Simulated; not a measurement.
# Mo_Al in AlN (P6_3mc), charge +2, part 2 of 2

Wanted: the geometry of Mo_Al at charge +2 in AlN (P6_3mc), and the states that it brings. We take a cell of 72 host atoms with 1 Al taken out and 1 Mo put in.

Plane-wave PAW DFT, r2SCAN; relaxation and single points of a defect supercell at fixed charge in a uniform background.

So far: The starting structure; Relaxing the atoms, r2SCAN.

**2. Relaxing the atoms, r2SCAN (continued)**

Level of this step: plane-wave PAW DFT, r2SCAN; relaxation of all atoms of a defect supercell at fixed charge in a uniform background; PAW set soft_1.

The steps of the relaxation:

```tsv
step	energy less that of the first step (eV)	largest force component (eV/Å)
1	0.0000	2.9378
2	-2.4540	1.0943
3	-3.1226	0.7191
4	-2.9053	2.6604
5	-3.1654	0.0638
6	-3.1663	0.0398
7	-3.1664	0.0128
```

Relaxation step 4 was tried and not accepted.

The atoms that moved most (Å, from the sites as typed, ahead of the random displacement, the mean shift of all atoms taken out):

```tsv
atom	dx	dy	dz	length
Mo34	0.026	-0.015	-0.088	0.093
Al33	0.032	-0.018	-0.083	0.091
Al9	-0.029	-0.014	-0.079	0.085
Al41	-0.002	0.032	-0.078	0.085
Al26	0.009	-0.078	0.028	0.083
Al58	0.072	0.031	0.028	0.083
Al42	-0.054	0.034	0.029	0.070
Al10	-0.056	0.030	0.028	0.070
```

The largest force component ends at 0.0128 eV/Å, within the tolerance of 0.02 eV/Å. The energy fell by 3.17 eV, counted from the randomly displaced start.

Neighbours of Mo34 at the end:

```tsv
atom	distance (Å)
N35	1.891
N11	1.923
N43	1.924
N40	1.959
N36	2.936
Al33	3.068
Al41	3.089
Al9	3.089
```

**3. Single point on the relaxed structure**

The relaxed structure is kept and the sampling changed to a 2×2×2 shifted mesh. This run also reports how far each state near the gap is spread, and the spin density at the nuclei.

The sampling is now a 2×2×2 shifted mesh.

Contents of qp2_M1.point/input.yaml:

```yaml
crystal:
  checkpoint: "../qp2_M1.relax.run"
  host: checkpoint
total_charge: 2
basis:
  ecutwfc: 500
  xc_grid: 2
hamiltonian:
  xc: r2scan
  pseudopotentials: { kind: paw, paw: { folder: soft_1 } }
kpoints:
  mp_grid: { grid: [2, 2, 2], shift: [0.5, 0.5, 0.5] }
magnetization:
  spin_polarized: true
  initial_magnetization: 1
  spin_locking: { lock_magnetization: hard }
scf:
  occupations: { method: fermi_dirac, width: 0.01 }
  max_iter: 60
output:
  forces: true
  eigenvalues: true
  charged_corrections:
    epsilon: [4.49, 4.49, 4.72]
    static_epsilon: [8.15, 8.15, 9.65]
    defect_position: [0.444444, 0.555556, 0.499602]
  eigenstates: { localisation: true }
  populations: true
  efg: {}
checkpoint:
  read: "../qp2_M1.relax.run"
  write: "../qp2_M1.point.run"
  compress: false
  write_wavefunctions: false
  write_every: 100000
```

On the command line:

```bash
$ dft run input.yaml --threads 4 --pin off --max-ram 15073MiB --backend cpu --events-out ev --progress --plain --runs-dir out
```

Numbers of over 12 decimals in the logs are rounded to 6 here.

Log:

```text
[...]
crystal.checkpoint: the structure is that of <dir>, a `relax` run, at its step 7: its result, under r2scan at a charge of 2 e; 72 atoms read, 1 with a starting moment; crystal.structure_sha256 for this input is
Mo: output.efg is read without spin–orbit coupling, which moves field gradients at and beside such atoms by some per cent and up to a factor of two; PAW files take it under magnetization.noncollinear and magnetization.spin_orbit
[...]
Crystal: 72 atoms, lattice volume = 748.907 Å³
Basis set: ecut = 500 eV, 18913 PW (Γ), exchange–correlation on 144×144×150 points (8 copies of the dense FFT grid, shifted against one another)
Bands: 221, of which v1, the nominal top of the filled ones, is band 149 counted from 1 (148 counted from 0)
Symmetry: 1 space group operations
[...]
k-points: 4 of 8 (time reversal used)
[...]
Stability of the state it starts from, as read at its close in the collinear treatment: not read, because the mixer in use, unlike msr1, does not test its closes by its own steps (another_mixer); its run was given moments
Starting moments: Σ|m| = 1 μB on 1 of 72 sites; this step starts from the density that it was given
[...]
SCF iter  12: F=-37866.769749 eV  HF=-37866.769749 eV  |F-HF|=1.02e-10  |Δ(HF+E_count)|=   5.50e-9  Δρ=7.42e-7 (↑7.42e-7 ↓2.62e-7)  dr2=2.58e-9  dr2_τ=1.25e-10  dr2_m=9.51e-10  M=1.000 μB ∫|m|=1.155 μB  ethr=1.42e-12  ⟨swp⟩=3.0  Hψ=3908  notcnv=0
SCF 1 converged in 12 iterations: F = -37866.769749 eV  dr2 = 2.58e-9
[...]
this state was not tested for a lower state beside it, because the mixer in use, unlike msr1, does not test its closes by its own steps (another_mixer; see scf.mixing.algorithm and scf.lower_state_search)
SCF converged after 12 iterations
Magnetization: 1.0000 μB (149.0000 up, 148.0000 down)
Absolute magnetization: 1.1586 μB (∫|ρ↑−ρ↓|, with the PAW one-centre terms)
[...]
Per-site moments (μB) at R_I (Å): [(1.0417872590924639e-5, 0.775267), (-7.46717706086497e-5, 0.768757), (-6.5448206210835e-5, 0.771765), [... 69 left out ...]
Free energy (F): -37866.769749 eV
[...]
Internal energy: -37866.769749 eV  (E = F + TS)
E sigma→0 (E₀):  -37866.769749 eV
Fermi energy:    9.041823 (↑ 9.041823, ↓ 8.374989) eV
[...]
--- Forces (eV/Å), atoms counted from 1 ---
  atom   1  Al     0.02334631    -0.01504252    -0.02097530
  atom   2  Al     0.02071662     0.03749211    -0.00201737
  [... 6 atoms left out ...]
  atom   9  Al     0.02743945    -0.03137456    -0.03452553
  [... 1 atom left out ...]
  atom  11  N      0.04437546    -0.11639394     0.05575178
  [... 1 atom left out ...]
  atom  13  Al     0.01886796    -0.02157396    -0.01396298
  [... 20 atoms left out ...]
  atom  34  Mo    -0.10318860     0.06555044    -0.03320569
  atom  35  N      0.04772403    -0.02451791     0.02637410
  atom  36  N     -0.04164088     0.02716044     0.02163336
  atom  37  Al     0.03384401    -0.02127755    -0.02193996
  [... 2 atoms left out ...]
  atom  40  N     -0.03755547     0.01282238    -0.01485193
  [... 2 atoms left out ...]
  atom  43  N      0.12446819     0.00913596     0.04693576
  [... 1 atom left out ...]
  atom  45  Al     0.02842920    -0.00477988    -0.01221461
  [... 27 atoms left out ...]
  max |Σ_I F_I| component: 7.60e-3 eV/Å
--- PAW observables at the nuclei: V_zz in 10²¹ V/m², potentials from the cell's mean, atoms counted from 1 ---
  [... 16 lines on atoms farther from the defect left out ...]
  atom   9  Al V_zz =    +2.803805   η = 0.3938   by run symmetry: allowed
            electrostatic potential = -1231.059514 V   contact ρ = 10108.214206 e/Å³   contact ρ_s (e/Å³): all electrons +0.143449, valence +0.138999
  [... 2 lines on atoms farther from the defect left out ...]
  atom  11  N  V_zz =    -1.623472   η = 0.1414   by run symmetry: allowed
[...]
atom  13  Al V_zz =    +1.934319   η = 0.2240   by run symmetry: allowed
[...]
atom  34  Mo V_zz =   +12.512543   η = 0.2423   by run symmetry: allowed
[...]
atom  35  N  V_zz =    -1.055833   η = 0.7348   by run symmetry: allowed
[...]
atom  36  N  V_zz =    +1.080431   η = 0.0438   by run symmetry: allowed
[...]
atom  37  Al V_zz =    +2.184687   η = 0.1472   by run symmetry: allowed
[...]
atom  40  N  V_zz =    -1.709572   η = 0.2589   by run symmetry: allowed
[...]
atom  43  N  V_zz =    -1.617821   η = 0.1429   by run symmetry: allowed
[...]
atom  45  Al V_zz =    +1.933976   η = 0.2269   by run symmetry: allowed
[...]
F Makov-Payne    = n/a  (the rows are of the electrons' constant alone; dft place-levels tells what screens the charge)
[...]
--- Band table (eV; the first three rows and the last of 8) ---
[...]
[... further k-points left out ...]
--- Löwdin populations: 72 sites ---
  site symbol       q [e]    m [muB]
     0     Al      1.8434     0.0001
     1     Al      1.8564     0.0016
  [... 6 atoms left out ...]
     8     Al      1.8590     0.0071
  [... 1 atom left out ...]
    10      N      5.8441     0.0269
  [... 1 atom left out ...]
    12     Al      1.8619     0.0075
  [... 20 atoms left out ...]
    33     Mo     12.6533     0.8305
    34      N      5.8217    -0.0008
    35      N      6.0536    -0.0023
    36     Al      1.8594     0.0021
  [... 2 atoms left out ...]
    39      N      5.8575     0.0350
  [... 2 atoms left out ...]
    42      N      5.8442     0.0267
  [... 1 atom left out ...]
    44     Al      1.8618     0.0074
  [... 27 atoms left out ...]
  spilling = 0.007959 (of n_electrons = 297.000000)
```

Run time: 3.7 min. Hardware: 4 threads of Arm Neoverse V1, shared host; peak memory 4.7 GiB.

The column dr2 measures how far the density is from self-consistency, as an energy; F and HF (Harris–Foulkes) agree once it is small.

Under r2SCAN at a 2×2×2 shifted mesh the largest force component on this structure is 0.12 eV/Å, so it isn't at rest in these settings.

From eigenstates.tsv, first k-point; energies on the run's zero. The participation number counts the atoms that a state is spread over, of 72; bands count from 0.

```tsv
spin	band	energy (eV)	occupation	participation	largest share on	share
down	142	6.638	1.00	33.3	N55	0.07
down	143	6.658	1.00	32.3	N39	0.06
down	144	6.759	1.00	42.6	N36	0.04
down	145	6.849	1.00	34.1	N23	0.06
down	146	6.900	1.00	36.5	N56	0.05
down	147	6.985	1.00	38.5	N20	0.05
down	148	9.805	0.00	2.7	Mo34	0.59
down	149	10.438	0.00	2.6	Mo34	0.61
down	150	11.067	0.00	4.8	Mo34	0.42
down	151	11.139	0.00	4.3	Mo34	0.45
down	152	11.623	0.00	4.6	Mo34	0.44
up	143	6.656	1.00	32.2	N39	0.06
up	144	6.749	1.00	42.7	N55	0.04
up	145	6.847	1.00	34.3	N23	0.06
up	146	6.896	1.00	36.4	N56	0.05
up	147	6.980	1.00	38.3	N24	0.05
up	148	8.775	1.00	3.1	Mo34	0.55
up	149	9.346	0.00	2.9	Mo34	0.57
up	150	10.803	0.00	4.6	Mo34	0.43
up	151	10.959	0.00	4.4	Mo34	0.44
up	152	11.436	0.00	4.4	Mo34	0.45
up	153	13.195	0.00	59.7	N19	0.03
```

Under r2SCAN at the first k-point of a 2×2×2 shifted mesh, the highest filled state is spin up, spread over 3 of 72 atoms, and the lowest empty one, 0.57 eV above it, is spin up, spread over 3 of 72 atoms.

Löwdin populations of the atoms near the centre, and their excess over far atoms of the same element, which can also hold differences between inequivalent host sites (the log counts sites from 0):

```tsv
atom	distance from the centre (Å)	electrons	excess
Mo34	0.09	12.653	-
N40	1.87	5.857	-0.199
N11	1.93	5.844	-0.213
N43	1.94	5.844	-0.213
N35	1.95	5.822	-0.235
N36	3.02	6.054	-0.003
Al13	3.12	1.862	0.015
Al45	3.12	1.862	0.015
```

The largest moments in the atoms' spheres: Mo34 0.46, N40 0.03, N11 0.02, N43 0.02, Al42 0.00, Al10 0.00 μB.

Contact couplings A = (2/3) μ0 ge μB gN μN ρs / (2S h), for each element's most abundant magnetic isotope:

```tsv
atom	isotope	distance from the centre (Å)	contact spin density (e/Å³)	A (MHz)
Mo34	95Mo	0.09	-2.06	89.4
Al9	27Al	3.15	0.143	24.8
Al41	27Al	3.15	0.142	24.5
Al42	27Al	3.16	0.124	21.5
Al10	27Al	3.16	0.123	21.3
Al26	27Al	3.18	0.109	18.9
Al58	27Al	3.18	0.108	18.7
Al13	27Al	3.12	0.100	17.3
Al45	27Al	3.12	0.0996	17.2
N35	14N	1.95	-0.0253	-1.2
```

From the caveats of place-levels on the r2SCAN run of this state at a 2×2×2 shifted mesh, each cut to its opening words:

- charge +2 (1 μB): it parts from the run that its charge is read beside by 2 carriers, of which the mean alone is read, by its potential at epsilon [4.49, 4.49, 4.72], taken for [...]
- charge +2 (1 μB): its alignment with the host at atomic sites is doubtful: the mean over the far sites moves by -0.0518 eV from their farther parts to their nearer, more than [...]
- charge +2 (1 μB): its displacements don't fall off away from the defect: farther atoms stand 0.011 Å off the host's places
- charge +2 (1 μB): flagged: stability check not made

**4. Results**

```yaml
charge: +2
total_moment: 1.00 μB, locked in the input
energy_gained_in_the_first_finished_relaxation_of_this_state_as_set_up: 3.17 eV, from the randomly displaced start
largest_displacement_from_the_ideal_sites: 0.09 Å
neighbours_of_mo34: N 1.89, N 1.92, N 1.92, N 1.96, N 2.94, Al 3.07, Al 3.09, Al 3.09 Å
correction_by_place_levels_image_charge_and_alignment_r2scan: 1.60 eV
move_of_mo34_off_its_site: 0.09 Å
highest_filled_state_at_the_first_k_point: spin up, spread over 3 of 72 atoms
lowest_empty_state_at_the_first_k_point: 0.57 eV above it, spin up, spread over 3 of 72 atoms
largest_contact_hyperfine_coupling: 89 MHz (95Mo, Mo34)
```

What this shows: At charge +2 the cell relaxes by 3.17 eV from its start (a figure that depends in part on that start) in its first finished relaxation; after the last one (r2SCAN) atoms stand up to 0.09 Å from the ideal sites; at the first k-point the highest filled state is spread over 3 of 72 atoms and the lowest empty one lies 0.57 eV above it. place-levels (r2SCAN) holds charge +2 at 1 μB, and puts (+2/+1) at 1.15 eV above the valence top, with a gap of 4.88 eV. The energy fell by 3.166 eV from the randomly displaced start; against the sites as typed, Mo34 ends farthest off, by 0.09 Å, once the mean shift is taken out. Against a neutral run at the same places, place-levels reads the difference in charge as narrow (1.01 Å where it is widest against the cell, wide from 1.40 Å); the carrier so read can be that of either run. Keep in mind: r2SCAN makes the gap too small and tends to spread out bound carriers; force components of up to 0.12 eV/Å remain in a run at the final settings.

[Logs are printed without paths, hosts, clocks, repeated set-up lines and the standing remarks that a program may print on its own settings, such as how far it seeks lower states.]

[Hosts, paths, dates, database ids (printed as entryN), source tags and the programs' standing remarks are cut or masked in the printed files.]

[A defect's name tells the site on which it was built; relaxed atoms can leave that site.]

[For some hosts the program warned that the k-mesh of the response run may be too coarse for force constants and the static dielectric constant; such warnings are not shown here.]
